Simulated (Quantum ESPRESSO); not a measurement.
## Fixed-spin-moment curve of MnRh

How stiff is the total moment of MnRh, and does E(M) have further minima?

Main program and level: Quantum ESPRESSO 7.5; PBE; plane waves with GBRV 1.5 PBE potentials, no spin-orbit coupling.

**1. Starting point**

It takes space group P4/mmm (No. 123, tetragonal). The conventional cell has a = 2.779 Å, b = 2.779 Å, c = 3.560 Å, α = 90.00°, β = 90.00°, γ = 90.00°. Mn has 8 Rh at 2.65 Å and 4 Mn at 2.78 Å nearest. Nearest to Rh lie 8 Mn at 2.65 Å and 4 Rh at 2.78 Å. Farther neighbours are not listed.

The cell comes from the Crystallography Open Database.

The settings of this session are cheaper than careful work needs (see the inputs), so it shows what such settings give, not the properties of the crystal.

**2. No moment imposed**

Contents of pw.in:

```
&CONTROL
  calculation = 'scf'
  prefix = 'pwscf'
  outdir = './tmp'
  pseudo_dir = './pseudo'
  disk_io = 'nowf'
/
&SYSTEM
  ibrav = 0
  nat = 2
  ntyp = 2
  ecutwfc = 24
  ecutrho = 168
  nbnd = 24
  occupations = 'smearing'
  smearing = 'gaussian'
  degauss = 0.00999582
  nspin = 2
  starting_magnetization(1) = 0.2333
  starting_magnetization(2) = 0
/
&ELECTRONS
  conv_thr = 4d-09
  electron_maxstep = 150
  mixing_beta = 0.3
/
ATOMIC_SPECIES
Mn     54.9380 mn_pbe_v1.5.uspp.F.UPF
Rh    102.9055 rh_pbe_v1.4.uspp.F.UPF
CELL_PARAMETERS bohr
   5.2514159583    0.0000000000    0.0000000000
   0.0000000000    5.2514159583    0.0000000000
   0.0000000000    0.0000000000    6.7274250037
ATOMIC_POSITIONS crystal
Mn      0.0000000000    0.0000000000    0.0000000000
Rh      0.5000000000    0.5000000000    0.5000000000
K_POINTS automatic
10 10 10 0 0 0
```

Run with:

```sh
$ OMP_NUM_THREADS=1 mpirun -n 2 pw.x -nk 2 -in pw.in > pw.out
```

What it wrote:

```text
Program PWSCF v.7.5 starts

     Message from routine setup:
     using ibrav=0 with symmetry is DISCOURAGED, use correct ibrav instead

     K-points division:     npool     =       2
     Subspace diagonalization in iterative solution of the eigenvalue problem:

     G-vector sticks info
     --------------------
     sticks:   dense  smooth     PW     G-vecs:    dense   smooth      PW
     Sum         373     213     69                 6807     2961     625

     Using Slab Decomposition

     bravais-lattice index     =            0
     lattice parameter (alat)  =       5.2514  a.u.
     unit-cell volume          =     185.5247 (a.u.)^3
     number of atoms/cell      =            2
     number of atomic types    =            2
     number of electrons       =        30.00
     number of Kohn-Sham states=           24
     kinetic-energy cutoff     =      24.0000  Ry
     charge density cutoff     =     168.0000  Ry
     scf convergence threshold =      4.0E-09
     mixing beta               =       0.3000
     number of iterations used =            8  plain     mixing
     Exchange-correlation=  SLA  PW   PBX  PBC
                           (   1   4   3   4   0   0   0)

     celldm(1)=   5.251416  celldm(2)=   0.000000  celldm(3)=   0.000000
     celldm(4)=   0.000000  celldm(5)=   0.000000  celldm(6)=   0.000000

     crystal axes: (cart. coord. in units of alat)
               a(1) = (   1.000000   0.000000   0.000000 )
               a(2) = (   0.000000   1.000000   0.000000 )
               a(3) = (   0.000000   0.000000   1.281069 )

     reciprocal axes: (cart. coord. in units 2 pi/alat)
               b(1) = (  1.000000  0.000000  0.000000 )
               b(2) = (  0.000000  1.000000  0.000000 )
               b(3) = (  0.000000  0.000000  0.780598 )

     PseudoPot. # 1 for Mn read from file:
     mn_pbe_v1.5.uspp.F.UPF
     Pseudo is Ultrasoft + core correction, Zval = 15.0
     Generated by new atomic code, or converted to UPF format
     Using radial grid of  859 points,  6 beta functions with:
                l(1) =   0
                l(2) =   0
                l(3) =   1
                l(4) =   1
                l(5) =   2
                l(6) =   2
     Q(r) pseudized with  8 coefficients,  rinner =    0.950   0.950   0.950
                                                       0.950   0.950

     PseudoPot. # 2 for Rh read from file:
     rh_pbe_v1.4.uspp.F.UPF
     Pseudo is Ultrasoft + core correction, Zval = 15.0
     Generated by new atomic code, or converted to UPF format
     Using radial grid of  969 points,  7 beta functions with:
                l(1) =   0
                l(2) =   0
                l(3) =   1
                l(4) =   1
                l(5) =   2
                l(6) =   2
                l(7) =   2
     Q(r) pseudized with  8 coefficients,  rinner =    1.200   1.200   1.200
                                                       1.200   1.200

     atomic species   valence    mass     pseudopotential
     Mn               15.00    54.93800     Mn( 1.00)
     Rh               15.00   102.90550     Rh( 1.00)

     Starting magnetic structure
     atomic species   magnetization
     Mn              0.233
     Rh              0.000

     16 Sym. Ops., with inversion, found

   Cartesian axes

     site n.     atom                  positions (alat units)
         1        Mn     tau(   1) = (   0.0000000   0.0000000   0.0000000  )
         2        Rh     tau(   2) = (   0.5000000   0.5000000   0.6405344  )

     number of k points=   126  Gaussian smearing, width (Ry)=  0.0100

     Number of k-points >= 100: set verbosity='high' to print them.

     Dense  grid:     6807 G-vectors     FFT dimensions: (  24,  24,  27)

     Smooth grid:     2961 G-vectors     FFT dimensions: (  18,  18,  24)

     Check: negative core charge=   -0.000047
     Generating pointlists ...
     new r_m :   0.3936 (alat units)  2.0668 (a.u.) for type    1
     new r_m :   0.3936 (alat units)  2.0668 (a.u.) for type    2

     Initial potential from superposition of free atoms

     starting charge      28.9998, renormalised to      30.0000

     negative rho (up, down):  2.836E-02 2.843E-02
     Starting wfcs are   25 randomized atomic wfcs

     Self-consistent Calculation

     iteration #  1     ecut=    24.00 Ry     beta= 0.30
     Davidson diagonalization with overlap
     ethr =  1.00E-02,  avg # of iterations =  4.1

     negative rho (up, down):  2.893E-02 2.909E-02

     total energy              =    -381.19169419 Ry
     estimated scf accuracy    <       2.62237392 Ry

     total magnetization       =     2.23 Bohr mag/cell
     absolute magnetization    =     2.40 Bohr mag/cell

     iteration #  2     ecut=    24.00 Ry     beta= 0.30
     Davidson diagonalization with overlap
     ethr =  8.74E-03,  avg # of iterations =  2.0

     negative rho (up, down):  3.008E-02 3.025E-02

     total energy              =    -380.96018526 Ry
     estimated scf accuracy    <       3.94825220 Ry

     total magnetization       =     1.89 Bohr mag/cell
     absolute magnetization    =     2.15 Bohr mag/cell

     iteration #  3     ecut=    24.00 Ry     beta= 0.30
     Davidson diagonalization with overlap
     ethr =  8.74E-03,  avg # of iterations =  1.0

     negative rho (up, down):  3.032E-02 3.068E-02

     total energy              =    -381.54796878 Ry
     estimated scf accuracy    <       1.86265253 Ry

     total magnetization       =     3.06 Bohr mag/cell
     absolute magnetization    =     3.08 Bohr mag/cell

     [... further iterations left out ...]

     iteration # 11     ecut=    24.00 Ry     beta= 0.30
     Davidson diagonalization with overlap
     ethr =  2.12E-07,  avg # of iterations =  1.1

     negative rho (up, down):  3.051E-02 3.209E-02

     total energy              =    -381.62565277 Ry
     estimated scf accuracy    <       0.00000100 Ry

     total magnetization       =     3.54 Bohr mag/cell
     absolute magnetization    =     3.70 Bohr mag/cell

     iteration # 12     ecut=    24.00 Ry     beta= 0.30
     Davidson diagonalization with overlap
     ethr =  3.34E-09,  avg # of iterations =  1.9

     negative rho (up, down):  3.050E-02 3.209E-02

     total energy              =    -381.62565397 Ry
     estimated scf accuracy    <       0.00000025 Ry

     total magnetization       =     3.55 Bohr mag/cell
     absolute magnetization    =     3.70 Bohr mag/cell

     iteration # 13     ecut=    24.00 Ry     beta= 0.30
     Davidson diagonalization with overlap
     ethr =  8.31E-10,  avg # of iterations =  1.2

     negative rho (up, down):  3.050E-02 3.209E-02

     total energy              =    -381.62565438 Ry
     estimated scf accuracy    <       0.00000002 Ry

     total magnetization       =     3.55 Bohr mag/cell
     absolute magnetization    =     3.70 Bohr mag/cell

     iteration # 14     ecut=    24.00 Ry     beta= 0.30
     Davidson diagonalization with overlap
     ethr =  6.11E-11,  avg # of iterations =  2.1

     negative rho (up, down):  3.050E-02 3.209E-02

     Magnetic moment per site  (integrated on atomic sphere of radius R)
     atom   1 (R=0.394)  charge= 13.5383  magn=  3.3810
     atom   2 (R=0.394)  charge= 13.0673  magn=  0.0848

     End of self-consistent calculation

     Number of k-points >= 100: set verbosity='high' to print the bands.

     the Fermi energy is    18.3995 ev

!    total energy              =    -381.62565468 Ry
     estimated scf accuracy    <          1.4E-09 Ry
     smearing contrib. (-TS)   =      -0.00184958 Ry
     internal energy E=F+TS    =    -381.62380510 Ry

     The total energy is F=E-TS. E is the sum of the following terms:
     one-electron contribution =    -117.35970703 Ry
     hartree contribution      =      79.19721745 Ry
     xc contribution           =     -56.36343590 Ry
     ewald contribution        =    -287.09787962 Ry

     total magnetization       =     3.55 Bohr mag/cell
     absolute magnetization    =     3.70 Bohr mag/cell

     convergence has been achieved in  14 iterations

=------------------------------------------------------------------------------=
   JOB DONE.
=------------------------------------------------------------------------------=
```

It took 19 s on 2 MPI ranks of Intel Xeon Platinum 8488C (Sapphire Rapids), shared host; peak memory 0.18 GiB; 37 s of CPU time.

Spin moment in the atom's sphere by atom:

| atom | spin moment in the atom's sphere (μB) |
| --- | --- |
| Mn1 | 3.38 |
| Rh2 | 0.08 |

Numbers from this step:

```
smearing term TS       : 0.02516 eV
magnetization          : 3.547 μB
absolute magnetization : 3.704 μB
final state            : ferromagnetic
```

**3. Moment fixed at 0 μB**

The two spin channels are filled to separate Fermi energies, so that the total moment meets the target. Half of the up one less the down one is the slope dE/dM.

pw.in, as its differences from that of step 2:

```diff
@@ -18,4 +18,5 @@
   nspin = 2
-  starting_magnetization(1) = 0.2333
+  starting_magnetization(1) = 0.0117
   starting_magnetization(2) = 0
+  tot_magnetization = 0
 /
```

What it wrote:

```text
     [... lines left out ...]
Program PWSCF v.7.5 starts
     [... lines left out ...]
     number of atoms/cell      =            2
     [... lines left out ...]
     number of electrons       =        30.00 (up:  15.00, down:  15.00)
     number of Kohn-Sham states=           24
     kinetic-energy cutoff     =      24.0000  Ry
     charge density cutoff     =     168.0000  Ry
     scf convergence threshold =      4.0E-09
     [... lines left out ...]
     16 Sym. Ops., with inversion, found
     [... lines left out ...]
     number of k points=   126  Gaussian smearing, width (Ry)=  0.0100
     [... lines left out ...]
     iteration # 25     ecut=    24.00 Ry     beta= 0.30
     [... lines left out ...]
     Magnetic moment per site  (integrated on atomic sphere of radius R)
     atom   1 (R=0.394)  charge= 13.5695  magn=  0.0000
     atom   2 (R=0.394)  charge= 12.9978  magn= -0.0000
     [... lines left out ...]
     the spin up/dw Fermi energies are    18.2122   18.2131 ev
!    total energy              =    -381.57640722 Ry
     estimated scf accuracy    <          3.0E-09 Ry
     smearing contrib. (-TS)   =      -0.00336044 Ry
     [... lines left out ...]
     total magnetization       =     0.00 Bohr mag/cell
     absolute magnetization    =     0.00 Bohr mag/cell
     convergence has been achieved in  25 iterations
```

Elapsed: 33 s, on 2 MPI ranks; peak memory 0.18 GiB; 66 s of CPU time.

Read from the output:

```
magnetization                                 : 0 μB
absolute magnetization                        : 0 μB
half the difference of the two Fermi energies : -0.4 meV
largest moment                                : 0 μB
```

**4. Moment fixed at 0.798 μB**

pw.in, as its differences from that of step 3:

```diff
@@ -13,3 +13,3 @@
   ecutrho = 168
-  nbnd = 24
+  nbnd = 25
   occupations = 'smearing'
@@ -18,5 +18,5 @@
   nspin = 2
-  starting_magnetization(1) = 0.0117
+  starting_magnetization(1) = 0.0532
   starting_magnetization(2) = 0
-  tot_magnetization = 0
+  tot_magnetization = 0.798
 /
```

What it wrote:

```text
     [... lines left out ...]
Program PWSCF v.7.5 starts
     [... lines left out ...]
     number of atoms/cell      =            2
     [... lines left out ...]
     number of electrons       =        30.00 (up:  15.40, down:  14.60)
     number of Kohn-Sham states=           25
     kinetic-energy cutoff     =      24.0000  Ry
     charge density cutoff     =     168.0000  Ry
     scf convergence threshold =      4.0E-09
     [... lines left out ...]
     16 Sym. Ops., with inversion, found
     [... lines left out ...]
     number of k points=   126  Gaussian smearing, width (Ry)=  0.0100
     [... lines left out ...]
     iteration # 17     ecut=    24.00 Ry     beta= 0.30
     [... lines left out ...]
     Magnetic moment per site  (integrated on atomic sphere of radius R)
     atom   1 (R=0.394)  charge= 13.5669  magn=  1.0829
     atom   2 (R=0.394)  charge= 13.0020  magn= -0.2678
     [... lines left out ...]
     the spin up/dw Fermi energies are    18.0126   18.4462 ev
!    total energy              =    -381.58575676 Ry
     estimated scf accuracy    <          1.2E-09 Ry
     smearing contrib. (-TS)   =      -0.00216230 Ry
     [... lines left out ...]
     total magnetization       =     0.80 Bohr mag/cell
     absolute magnetization    =     1.42 Bohr mag/cell
     convergence has been achieved in  17 iterations
```

The job ended after 24 s (2 MPI ranks; peak memory 0.19 GiB).

Spin moment in the atom's sphere by atom:

| atom | spin moment in the atom's sphere (μB) |
| --- | --- |
| Mn1 | 1.08 |
| Rh2 | -0.27 |

Numbers from this step:

* magnetization: 0.798 μB
* absolute magnetization: 1.419 μB
* half the difference of the two Fermi energies: -216.8 meV

**5. Moment fixed at 1.596 μB**

pw.in, as its differences from that of step 4:

```diff
@@ -18,5 +18,5 @@
   nspin = 2
-  starting_magnetization(1) = 0.0532
+  starting_magnetization(1) = 0.1064
   starting_magnetization(2) = 0
-  tot_magnetization = 0.798
+  tot_magnetization = 1.596
 /
```

What it wrote:

```text
     [... lines left out ...]
Program PWSCF v.7.5 starts
     [... lines left out ...]
     number of atoms/cell      =            2
     [... lines left out ...]
     number of electrons       =        30.00 (up:  15.80, down:  14.20)
     number of Kohn-Sham states=           25
     kinetic-energy cutoff     =      24.0000  Ry
     charge density cutoff     =     168.0000  Ry
     scf convergence threshold =      4.0E-09
     [... lines left out ...]
     16 Sym. Ops., with inversion, found
     [... lines left out ...]
     number of k points=   126  Gaussian smearing, width (Ry)=  0.0100
     [... lines left out ...]
     iteration # 15     ecut=    24.00 Ry     beta= 0.30
     [... lines left out ...]
     Magnetic moment per site  (integrated on atomic sphere of radius R)
     atom   1 (R=0.394)  charge= 13.5624  magn=  1.8597
     atom   2 (R=0.394)  charge= 13.0114  magn= -0.2504
     [... lines left out ...]
     the spin up/dw Fermi energies are    18.0576   18.4402 ev
!    total energy              =    -381.59807278 Ry
     estimated scf accuracy    <          3.3E-09 Ry
     smearing contrib. (-TS)   =      -0.00206609 Ry
     [... lines left out ...]
     total magnetization       =     1.60 Bohr mag/cell
     absolute magnetization    =     2.22 Bohr mag/cell
     convergence has been achieved in  15 iterations
```

Elapsed: 20 s, on 2 MPI ranks; peak memory 0.19 GiB.

Read from the output:

```yaml
magnetization: 1.596 μB
absolute_magnetization: 2.219 μB
half_the_difference_of_the_two_fermi_energies: -191.3 meV
largest_moment: 1.860 μB
```

**6. What a mistake does**

As a test, an input with a fault in it is run.

Contents of pw.in:

```
&CONTROL
  calculation = 'scf'
  prefix = 'pwscf'
  outdir = './tmp'
  pseudo_dir = './pseudo'
  disk_io = 'nowf'
/
&SYSTEM
  ibrav = 0
  nat = 2
  ntyp = 2
  ecutwfc = 24
  ecutrho = 168
  nbnd = 24
  occupations = 'smearing'
  smearing = 'gaussian'
  nspin = 2
  starting_magnetization(1) = 0.2333
  starting_magnetization(2) = 0
/
&ELECTRONS
  conv_thr = 4d-09
  electron_maxstep = 75
  mixing_beta = 0.3
/
ATOMIC_SPECIES
Mn     54.9380 mn_pbe_v1.5.uspp.F.UPF
Rh    102.9055 rh_pbe_v1.4.uspp.F.UPF
CELL_PARAMETERS angstrom
   2.7789296501    0.0000000000    0.0000000000
   0.0000000000    2.7789296501    0.0000000000
   0.0000000000    0.0000000000    3.5600000000
ATOMIC_POSITIONS crystal
Mn      0.0000000000    0.0000000000    0.0000000000
Rh      0.5000000000    0.5000000000    0.5000000000
K_POINTS automatic
10 10 10 0 0 0
```

What it wrote:

```text
     [... lines left out ...]
Program PWSCF v.7.5 starts
     Error in routine  set_occupations (1):
      smearing requires a value for gaussian broadening (degauss)
 %%%%%%%%%%%%%%%%%%%%%%%%%%%%%%%%%%%%%%%%%%%%%%%%%%%%%%%%%%%%%%%%%%%%%%%%%%%%%%
     stopping ...
```

The job ended after 0.64 s (2 MPI ranks; peak memory 0.05 GiB).

The program refused the input before any cycle.

The program's message: “set_occupations (1): smearing requires a value for gaussian broadening (degauss)”

The fault put into the input: smearing without a width.

**7. The curve**

The runs not shown differ in the target, the start and the number of states alone. The point at 3.55 μB is the free run, entered with slope zero.

The energy over the lowest by total spin moment:

| total spin moment (μB a cell) | energy over the lowest (meV a cell) |
| --- | --- |
| 0.00 | 670 |
| 0.80 | 543 |
| 1.60 | 375 |
| 2.40 | 187 |
| 3.19 | 22.0 |
| 3.55 | 0 |
| 3.99 | 25.1 |
| 4.79 | 205 |

dE/dM against total spin moment:

| total spin moment (μB a cell) | dE/dM (meV/μB) |
| --- | --- |
| 0.00 | -0.434 |
| 0.80 | -217 |
| 1.60 | -191 |
| 2.40 | -271 |
| 3.19 | -120 |
| 3.55 | 0 |
| 3.99 | 107 |
| 4.79 | 357 |

Table of largest site moment by total spin moment:

| total spin moment (μB a cell) | largest site moment (μB) |
| --- | --- |
| 0.00 | 2.6e-5 |
| 0.80 | 1.08 |
| 1.60 | 1.86 |
| 2.40 | 2.66 |
| 3.19 | 3.20 |
| 3.55 | 3.38 |
| 3.99 | 3.55 |
| 4.79 | 3.77 |

**8. Outcome**

```json
{
  "moment of the free run": "3.55 μB a cell",
  "energy at zero total moment": "670 meV a cell over the lowest",
  "ΔE/ΔM² from the lowest point to 3.99 and to 3.19 μB": "127 and 175 meV/μB²"
}
```

What this shows: At zero total moment the site moments vanish, so the 670 meV a cell is the energy of forming them. The points show one minimum alone. The cell holds one seeded atom, so opposed orders, which may lie lower, cannot form in it. The smearing is not Fermi–Dirac, so its width is no temperature. The cutoff lies under the 40 Ry that these files are usually run at.

[Logs and program files are shortened in this print: banners, set-up blocks, solver, clock and traceback lines can be left out without a mark of their own.]

[Logs are printed without paths, hosts, clocks, repeated set-up lines and the standing remarks that a program may print on its own settings, such as how far it seeks lower states.]

[Hosts, paths, dates, database ids (printed as entryN), source tags and the programs' standing remarks are cut or masked in the printed files.]

[Where a cell is said to come from a database of computed structures, the database is the Materials Project.]
